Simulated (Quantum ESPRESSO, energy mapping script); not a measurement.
## MnS2 monolayer: J from the energies of magnetic orders

Wanted: the magnetic order of MnS2 monolayer, its couplings and an estimate of its ordering temperature, by PBE+U (4.6 eV), QE, GBRV.

Main program and level: Quantum ESPRESSO 7.5; PBE with U = 4.6 eV on Mn d, ortho-atomic projectors; plane waves, U on orthogonalised atomic orbitals unless named otherwise, collinear spin, no spin–orbit coupling.

**1. The starting structure**

The cell holds 3 atoms: 1 Mn and 2 S. Cell: a = 3.362 Å, b = 3.362 Å, c = 17.614 Å, α = 90.0°, β = 90.0°, γ = 120.0°. It derives from MnS2. one layer cut from the bulk crystal, unrelaxed, 15 A of vacuum. Vacuum lies along c.

The cell comes from a database of computed structures, and need not be the one that the compound takes in experiment.

A Hubbard U penalises fractional filling of the shell. It raises the cost of virtual hops to the neighbours, so couplings that rest on such hops usually weaken. These runs use Quantum ESPRESSO.

**2. Probe run**

One run in the crystal's own cell, under PBE with U = 3.4 eV on Mn d, ortho-atomic projectors, Quantum ESPRESSO with GBRV potentials, shows which elements keep a moment. Transition or f elements with 0.3 μB or more enter the spin model; moments induced on other atoms do not.

Contents of pw.in:

```
&control
  calculation = 'scf'
  prefix = 'pw'
  outdir = './tmp/'
  pseudo_dir = './pseudo/'
  verbosity = 'low'
/
&system
  ibrav = 0
  nat = 3
  ntyp = 2
  ecutwfc = 45
  ecutrho = 360
  nbnd = 24
  occupations = 'smearing'
  smearing = 'fd'
  degauss = 0.00367493
  nspin = 2
  starting_magnetization(1) = 0.3000
/
&electrons
  conv_thr = 7.5e-09
  electron_maxstep = 120
  mixing_beta = 0.3
  mixing_mode = 'plain'
/
ATOMIC_SPECIES
  Mn 54.9380 Mn.upf
  S 32.0600 S.upf
CELL_PARAMETERS angstrom
  3.36215786 0.00000000 0.00000000
  -1.68107893 2.91171412 0.00000000
  0.00000000 0.00000000 17.61412800
ATOMIC_POSITIONS crystal
  Mn 0.00000000 0.00000000 0.50000000
  S 0.33333333 0.66666667 0.57420500
  S 0.66666667 0.33333333 0.42579500
K_POINTS automatic
  8 8 1 0 0 0
HUBBARD {ortho-atomic}
U Mn-3d 3.4
```

Started as:

```bash
$ OMP_NUM_THREADS=1 mpirun -n 4 pw.x -nk 4 -in pw.in > pw.out
```

What it wrote:

```text
Program PWSCF v.7.5 starts
[...]
unit-cell volume          =    1163.6559 (a.u.)^3
     number of atoms/cell      =            3
[...]
number of electrons       =        27.00
     number of Kohn-Sham states=           24
     kinetic-energy cutoff     =      45.0000  Ry
     charge density cutoff     =     360.0000  Ry
     scf convergence threshold =      7.5E-09
[...]
Exchange-correlation=  SLA  PW   PBX  PBC
[...]
Hubbard projectors: ortho-atomic
     Hubbard parameters of DFT+U (Dudarev formulation) in eV:
[...]
atomic species   magnetization
[...]
12 Sym. Ops., with inversion, found
[...]
number of k points=    10  Fermi-Dirac smearing, width (Ry)=  0.0037
[...]
Number of occupied Hubbard levels =    5.0000
     Atomic wfc used for Hubbard projectors are orthogonalized
[...]
iteration #  1     ecut=    45.00 Ry     beta= 0.30
[...]
Number of occupied Hubbard levels =    4.4787
[...]
total energy              =    -259.07071642 Ry
     estimated scf accuracy    <       1.12773016 Ry
     total magnetization       =     3.00 Bohr mag/cell
     absolute magnetization    =     4.13 Bohr mag/cell
     iteration #  2     ecut=    45.00 Ry     beta= 0.30
[...]
total energy              =    -259.25078336 Ry
     estimated scf accuracy    <       0.80814107 Ry
     total magnetization       =     3.05 Bohr mag/cell
     absolute magnetization    =     3.96 Bohr mag/cell
     iteration #  3     ecut=    45.00 Ry     beta= 0.30
[...]
total energy              =    -259.36425961 Ry
     estimated scf accuracy    <       0.04837124 Ry
     total magnetization       =     3.00 Bohr mag/cell
     absolute magnetization    =     4.26 Bohr mag/cell
[...]
total energy              =    -259.38162523 Ry
[...]
iteration # 13     ecut=    45.00 Ry     beta= 0.30
[...]
total energy              =    -259.38162533 Ry
     estimated scf accuracy    <       0.00000021 Ry
     total magnetization       =     3.00 Bohr mag/cell
     absolute magnetization    =     4.23 Bohr mag/cell
     iteration # 14     ecut=    45.00 Ry     beta= 0.30
[...]
Magnetic moment per site  (integrated on atomic sphere of radius R)
     atom   1 (R=0.287)  charge= 12.8544  magn=  3.3364
     atom   2 (R=0.287)  charge=  3.9146  magn= -0.2207
     atom   3 (R=0.287)  charge=  3.9146  magn= -0.2207
     End of self-consistent calculation
     =================== HUBBARD OCCUPATIONS ===================
     ------------------------ ATOM    1 ------------------------
     Tr[ns(  1)] (up, down, total) =   4.48842  0.88881  5.37724
     Atomic magnetic moment for atom   1 =   3.59961
     SPIN  1
     eigenvalues:
       0.758  0.758  0.990  0.991  0.991
     eigenvectors (columns):
       0.000 -0.000 -1.000 -0.000 -0.000
      -0.372 -0.737  0.000 -0.533 -0.184
[...]
occupation matrix ns (before diag.):
[...]
SPIN  2
     eigenvalues:
[...]
eigenvectors (columns):
[...]
occupation matrix ns (before diag.):
[...]
-0.000  0.000  0.126  0.160  0.000
      -0.000  0.126  0.000  0.000  0.160
     Number of occupied Hubbard levels =    5.3772
 ------ SPIN UP ------------
          k = 0.0000 0.0000 0.0000 (  5939 PWs)   bands (ev):
   -83.3812 -52.0874 -52.0808 -52.0808 -15.5625 -13.8034  -7.6445  -6.8872
    -6.8871  -5.8712  -5.8712  -4.0511  -2.4878  -1.3078  -1.3078   0.3674
     0.3674   3.5890   3.9827   4.5658   4.7207   6.1968   6.4306   7.3250
          k = 0.0000 0.1443 0.0000 (  5923 PWs)   bands (ev):
[...]
k = 0.0000 0.2887 0.0000 (  5908 PWs)   bands (ev):
[...]
k = 0.0000-0.5774 0.0000 (  5954 PWs)   bands (ev):
[...]
------ SPIN DOWN ----------
[...]
k = 0.0000-0.5774 0.0000 (  5954 PWs)   bands (ev):
[...]
k = 0.2500 0.4330 0.0000 (  5921 PWs)   bands (ev):
[...]
k = 0.2500 0.5774 0.0000 (  5943 PWs)   bands (ev):
[...]
-5.4153  -4.4045  -3.7234  -3.6882   0.7323   0.9288   1.2202   1.5143
     1.6111   5.8370   6.6926   6.8530   8.2046   8.2545   8.5188   8.9137
     the Fermi energy is    -1.2693 ev
!    total energy              =    -259.38162542 Ry
     estimated scf accuracy    <          5.9E-09 Ry
     smearing contrib. (-TS)   =      -0.00022611 Ry
     internal energy E=F+TS    =    -259.38139931 Ry
     The total energy is F=E-TS. E is the sum of the following terms:
     one-electron contribution =   -1068.89149798 Ry
     hartree contribution      =     534.48002923 Ry
     xc contribution           =     -43.49842895 Ry
     ewald contribution        =     318.39899519 Ry
     Hubbard energy            =       0.12950321 Ry
     total magnetization       =     3.00 Bohr mag/cell
     absolute magnetization    =     4.23 Bohr mag/cell
     convergence has been achieved in  14 iterations
=------------------------------------------------------------------------------=
   JOB DONE.
=------------------------------------------------------------------------------=
```

It took 53 s on 4 MPI ranks of Intel Xeon Platinum 8223CL at 3.00GHz (Skylake/Cascade Lake), shared host; peak memory 0.98 GiB.

Spin moment in the sphere by atom:

```csv
atom,spin moment in the sphere (μB)
Mn1,3.34
S2,-0.22
S3,-0.22
```

The run ends ferromagnetic; Mn carries the moments.

**3. Parallel start in cell A (6 atoms)**

Each cell gets its own parallel run on the same mesh, so that most of the mesh error cancels in the differences.

The potential files are GBRV's for PBE; pw.x takes the functional from them.

Contents of pw.in:

```
&control
  calculation = 'scf'
  prefix = 'pw'
  outdir = './tmp/'
  pseudo_dir = './pseudo/'
  verbosity = 'low'
/
&system
  ibrav = 0
  nat = 6
  ntyp = 2
  ecutwfc = 45
  ecutrho = 360
  nbnd = 44
  occupations = 'smearing'
  smearing = 'fd'
  degauss = 0.00367493
  nspin = 2
  starting_magnetization(1) = 0.3000
/
&electrons
  conv_thr = 1.5e-08
  electron_maxstep = 120
  mixing_beta = 0.3
  mixing_mode = 'plain'
/
ATOMIC_SPECIES
  Mn 54.9380 Mn.upf
  S 32.0600 S.upf
CELL_PARAMETERS angstrom
  3.36215786 0.00000000 0.00000000
  -3.36215786 5.82342824 0.00000000
  0.00000000 0.00000000 17.61412800
ATOMIC_POSITIONS crystal
  Mn 0.00000000 0.00000000 0.50000000
  Mn 0.00000000 0.50000000 0.50000000
  S 0.33333333 0.33333333 0.57420500
  S 0.33333333 0.83333333 0.57420500
  S 0.66666667 0.16666667 0.42579500
  S 0.66666667 0.66666667 0.42579500
K_POINTS automatic
  8 4 1 0 0 0
HUBBARD {ortho-atomic}
U Mn-3d 4.6
```

What it wrote:

```text
[banner, memory and clock lines left out]
Program PWSCF v.7.5 starts
[...]
unit-cell volume          =    2327.3118 (a.u.)^3
     number of atoms/cell      =            6
[...]
number of electrons       =        54.00
     number of Kohn-Sham states=           44
     kinetic-energy cutoff     =      45.0000  Ry
     charge density cutoff     =     360.0000  Ry
     scf convergence threshold =      1.5E-08
[...]
Exchange-correlation=  SLA  PW   PBX  PBC
[...]
Hubbard projectors: ortho-atomic
     Hubbard parameters of DFT+U (Dudarev formulation) in eV:
[...]
atomic species   magnetization
[...]
4 Sym. Ops., with inversion, found
[...]
number of k points=    13  Fermi-Dirac smearing, width (Ry)=  0.0037
[...]
Number of occupied Hubbard levels =   10.0000
     Atomic wfc used for Hubbard projectors are orthogonalized
[...]
iteration #  1     ecut=    45.00 Ry     beta= 0.30
[...]
Number of occupied Hubbard levels =    9.0922
[...]
total energy              =    -518.16389848 Ry
     estimated scf accuracy    <       1.95341810 Ry
     total magnetization       =     6.00 Bohr mag/cell
     absolute magnetization    =     8.80 Bohr mag/cell
     iteration #  2     ecut=    45.00 Ry     beta= 0.30
[...]
total energy              =    -518.52565588 Ry
     estimated scf accuracy    <       0.82694480 Ry
     total magnetization       =     6.13 Bohr mag/cell
     absolute magnetization    =     8.90 Bohr mag/cell
     iteration #  3     ecut=    45.00 Ry     beta= 0.30
[...]
total energy              =    -518.65045869 Ry
     estimated scf accuracy    <       0.06196241 Ry
     total magnetization       =     6.02 Bohr mag/cell
     absolute magnetization    =     9.13 Bohr mag/cell
     iteration #  4     ecut=    45.00 Ry     beta= 0.30
[...]
total energy              =    -518.66491546 Ry
     estimated scf accuracy    <       0.03917046 Ry
     total magnetization       =     6.03 Bohr mag/cell
     absolute magnetization    =     9.22 Bohr mag/cell
     iteration #  5     ecut=    45.00 Ry     beta= 0.30
[...]
total energy              =    -518.66850998 Ry
     estimated scf accuracy    <       0.03859863 Ry
     total magnetization       =     6.00 Bohr mag/cell
     absolute magnetization    =     9.17 Bohr mag/cell
     iteration #  6     ecut=    45.00 Ry     beta= 0.30
[...]
total energy              =    -518.67659325 Ry
     estimated scf accuracy    <       0.00354343 Ry
     total magnetization       =     6.00 Bohr mag/cell
     absolute magnetization    =     9.24 Bohr mag/cell
     iteration #  7     ecut=    45.00 Ry     beta= 0.30
[...]
total energy              =    -518.67646421 Ry
     estimated scf accuracy    <       0.00156914 Ry
     total magnetization       =     6.00 Bohr mag/cell
     absolute magnetization    =     9.24 Bohr mag/cell
     iteration #  8     ecut=    45.00 Ry     beta= 0.30
[...]
total energy              =    -518.67663015 Ry
     estimated scf accuracy    <       0.00009851 Ry
     total magnetization       =     6.00 Bohr mag/cell
     absolute magnetization    =     9.23 Bohr mag/cell
     iteration #  9     ecut=    45.00 Ry     beta= 0.30
[...]
total energy              =    -518.67665065 Ry
     estimated scf accuracy    <       0.00003934 Ry
     total magnetization       =     6.00 Bohr mag/cell
     absolute magnetization    =     9.23 Bohr mag/cell
     iteration # 10     ecut=    45.00 Ry     beta= 0.30
[...]
total energy              =    -518.67665441 Ry
     estimated scf accuracy    <       0.00000488 Ry
     total magnetization       =     6.00 Bohr mag/cell
     absolute magnetization    =     9.23 Bohr mag/cell
     iteration # 11     ecut=    45.00 Ry     beta= 0.30
[...]
total energy              =    -518.67665689 Ry
     estimated scf accuracy    <       0.00000063 Ry
     total magnetization       =     6.00 Bohr mag/cell
     absolute magnetization    =     9.22 Bohr mag/cell
     iteration # 12     ecut=    45.00 Ry     beta= 0.30
[...]
total energy              =    -518.67665720 Ry
     estimated scf accuracy    <       0.00000046 Ry
     total magnetization       =     6.00 Bohr mag/cell
     absolute magnetization    =     9.22 Bohr mag/cell
     iteration # 13     ecut=    45.00 Ry     beta= 0.30
[...]
total energy              =    -518.67665751 Ry
     estimated scf accuracy    <       0.00000022 Ry
     total magnetization       =     6.00 Bohr mag/cell
     absolute magnetization    =     9.22 Bohr mag/cell
     iteration # 14     ecut=    45.00 Ry     beta= 0.30
[...]
Magnetic moment per site  (integrated on atomic sphere of radius R)
[...]
Atomic magnetic moment for atom   1 =   3.80008
     SPIN  1
     eigenvalues:
       0.799  0.799  0.991  0.992  0.992
     eigenvectors (columns):
       0.000  0.000 -1.000 -0.000 -0.000
      -0.824  0.000 -0.000 -0.566  0.000
      -0.000 -0.824  0.000 -0.000 -0.566
      -0.000 -0.566 -0.000  0.000  0.824
      -0.566  0.000  0.000  0.824 -0.000
     occupation matrix ns (before diag.):
       0.991 -0.000  0.000  0.000  0.000
      -0.000  0.861 -0.000  0.000 -0.090
       0.000 -0.000  0.861 -0.090  0.000
       0.000  0.000 -0.090  0.930 -0.000
[...]
SPIN  2
     eigenvalues:
[...]
eigenvectors (columns):
[...]
occupation matrix ns (before diag.):
[...]
------------------------ ATOM    2 ------------------------
     Tr[ns(  2)] (up, down, total) =   4.57356  0.77348  5.34704
     Atomic magnetic moment for atom   2 =   3.80008
     SPIN  1
     eigenvalues:
[...]
eigenvectors (columns):
[...]
occupation matrix ns (before diag.):
[...]
SPIN  2
     eigenvalues:
[...]
eigenvectors (columns):
[...]
occupation matrix ns (before diag.):
       0.053  0.000 -0.000 -0.000  0.000
       0.000  0.220  0.000 -0.000  0.115
      -0.000  0.000  0.220  0.115  0.000
      -0.000 -0.000  0.115  0.140 -0.000
       0.000  0.115  0.000 -0.000  0.140
     Number of occupied Hubbard levels =   10.6941
 ------ SPIN UP ------------
          k = 0.0000 0.0000 0.0000 ( 11893 PWs)   bands (ev):
   -83.4560 -83.4545 -52.1801 -52.1641 -52.1634 -52.1610 -52.1578 -52.1578
   -15.5434 -13.7635 -13.7066 -13.5530  -8.5032  -8.0712  -7.4281  -7.4281
    -7.1784  -6.9473  -6.4552  -6.4551  -6.2229  -5.9481  -5.5947  -4.8116
    -4.2408  -3.3379  -3.2279  -2.4503  -1.2691  -1.2691  -0.4126  -0.0520
     0.2822   0.2822   3.6036   3.9968   4.1036   4.5793   4.7118   5.0469
     6.1289   6.2137   6.3283   6.4324
          k = 0.0000 0.1443 0.0000 ( 11867 PWs)   bands (ev):
   -83.4558 -83.4547 -52.1768 -52.1637 -52.1626 -52.1614 -52.1611 -52.1586
   -15.3466 -14.1219 -13.7139 -13.5180  -8.2224  -7.9299  -7.5419  -7.2933
    -7.2132  -6.8805  -6.5327  -6.4928  -6.4861  -6.4648  -4.9164  -4.5345
    -4.3090  -3.0951  -2.8812  -2.2511  -1.9973  -1.4988  -0.6461  -0.5304
    -0.0406   0.1546   3.9060   4.2503   4.2590   4.9021   5.3938   5.4940
     5.8499   6.1358   6.3534   6.9152
          k = 0.0000-0.2887 0.0000 ( 11816 PWs)   bands (ev):
[...]
5.7766   5.7766   6.5525   6.5525
          k = 0.1250 0.0722 0.0000 ( 11864 PWs)   bands (ev):
[...]
6.3534   6.4745   6.6801   6.9153
          k = 0.1250 0.2165 0.0000 ( 11858 PWs)   bands (ev):
[...]
6.4468   6.4589   6.5208   6.7106
          k = 0.2500 0.1443 0.0000 ( 11829 PWs)   bands (ev):
[...]
6.5525   6.9186   7.0143   7.5182
          k = 0.2500 0.2887 0.0000 ( 11870 PWs)   bands (ev):
[...]
6.5208   6.5208   6.9042   6.9043
          k = 0.2500 0.0000 0.0000 ( 11866 PWs)   bands (ev):
[...]
6.6144   6.6383   6.7106   7.8434
          k = 0.3750 0.2165 0.0000 ( 11885 PWs)   bands (ev):
[...]
6.4745   6.6801   6.8897   7.3374
          k = 0.3750-0.0722 0.0000 ( 11878 PWs)   bands (ev):
[...]
6.6383   6.9041   7.1488   7.6782
          k =-0.5000-0.2887 0.0000 ( 11908 PWs)   bands (ev):
[...]
k =-0.5000-0.1443 0.0000 ( 11882 PWs)   bands (ev):
[...]
k =-0.5000-0.5774 0.0000 ( 11842 PWs)   bands (ev):
[...]
------ SPIN DOWN ----------
          k = 0.0000 0.0000 0.0000 ( 11893 PWs)   bands (ev):
[...]
k = 0.0000 0.1443 0.0000 ( 11867 PWs)   bands (ev):
[...]
k = 0.0000-0.2887 0.0000 ( 11816 PWs)   bands (ev):
[...]
k = 0.1250 0.0722 0.0000 ( 11864 PWs)   bands (ev):
[...]
k = 0.1250 0.2165 0.0000 ( 11858 PWs)   bands (ev):
[...]
k = 0.2500 0.1443 0.0000 ( 11829 PWs)   bands (ev):
[...]
k = 0.2500 0.2887 0.0000 ( 11870 PWs)   bands (ev):
[...]
k = 0.2500 0.0000 0.0000 ( 11866 PWs)   bands (ev):
[...]
k = 0.3750 0.2165 0.0000 ( 11885 PWs)   bands (ev):
[...]
6.6893   7.0075   7.0245   7.4672
          k = 0.3750-0.0722 0.0000 ( 11878 PWs)   bands (ev):
[...]
6.8531   7.0534   7.3104   8.2491
          k =-0.5000-0.2887 0.0000 ( 11908 PWs)   bands (ev):
[...]
6.9182   6.9182   7.9311   7.9312
          k =-0.5000-0.1443 0.0000 ( 11882 PWs)   bands (ev):
[...]
7.0245   7.0245   7.6059   7.6059
          k =-0.5000-0.5774 0.0000 ( 11842 PWs)   bands (ev):
   -79.2381 -79.2381 -48.0585 -48.0585 -48.0476 -48.0475 -48.0468 -48.0468
   -14.0889 -14.0889 -13.6021 -13.6021  -6.1805  -6.1805  -5.9591  -5.9591
    -5.0131  -5.0131  -4.1420  -4.1420  -4.0958  -4.0958  -3.2020  -3.2020
     1.1194   1.1194   1.3704   1.3705   1.6711   1.6711   2.1317   2.1318
     2.1569   2.1569   5.8363   5.8363   5.9552   5.9552   7.1259   7.1259
     7.6317   7.6318   7.9536   7.9546
     the Fermi energy is    -1.3421 ev
!    total energy              =    -518.67665760 Ry
     estimated scf accuracy    <          5.3E-09 Ry
     smearing contrib. (-TS)   =      -0.00076735 Ry
     internal energy E=F+TS    =    -518.67589026 Ry
     The total energy is F=E-TS. E is the sum of the following terms:
     one-electron contribution =   -2137.66720068 Ry
     hartree contribution      =    1068.95762825 Ry
     xc contribution           =     -87.07762926 Ry
     ewald contribution        =     636.79799038 Ry
     Hubbard energy            =       0.31332106 Ry
     total magnetization       =     6.00 Bohr mag/cell
     absolute magnetization    =     9.22 Bohr mag/cell
     convergence has been achieved in  14 iterations
```

Wall time 3.6 min (4 MPI ranks); peak memory 2 GiB.

Spin moment in the sphere by atom:

```csv
atom,spin moment in the sphere (μB)
Mn1,3.52
Mn2,3.52
S3,-0.29
S4,-0.29
S5,-0.29
S6,-0.29
```

The run ends ferromagnetic.

(Part 1 of 2 ends here.)

[Logs and program files are shortened in this print: banners, set-up blocks, solver, clock and traceback lines can be left out without a mark of their own.]

[Logs are printed without paths, hosts, clocks, repeated set-up lines and the standing remarks that a program may print on its own settings, such as how far it seeks lower states.]

[Hosts, paths, dates, database ids (printed as entryN), source tags and the programs' standing remarks are cut or masked in the printed files.]

[Where a cell is said to come from a database of computed structures, the database is the Materials Project.]
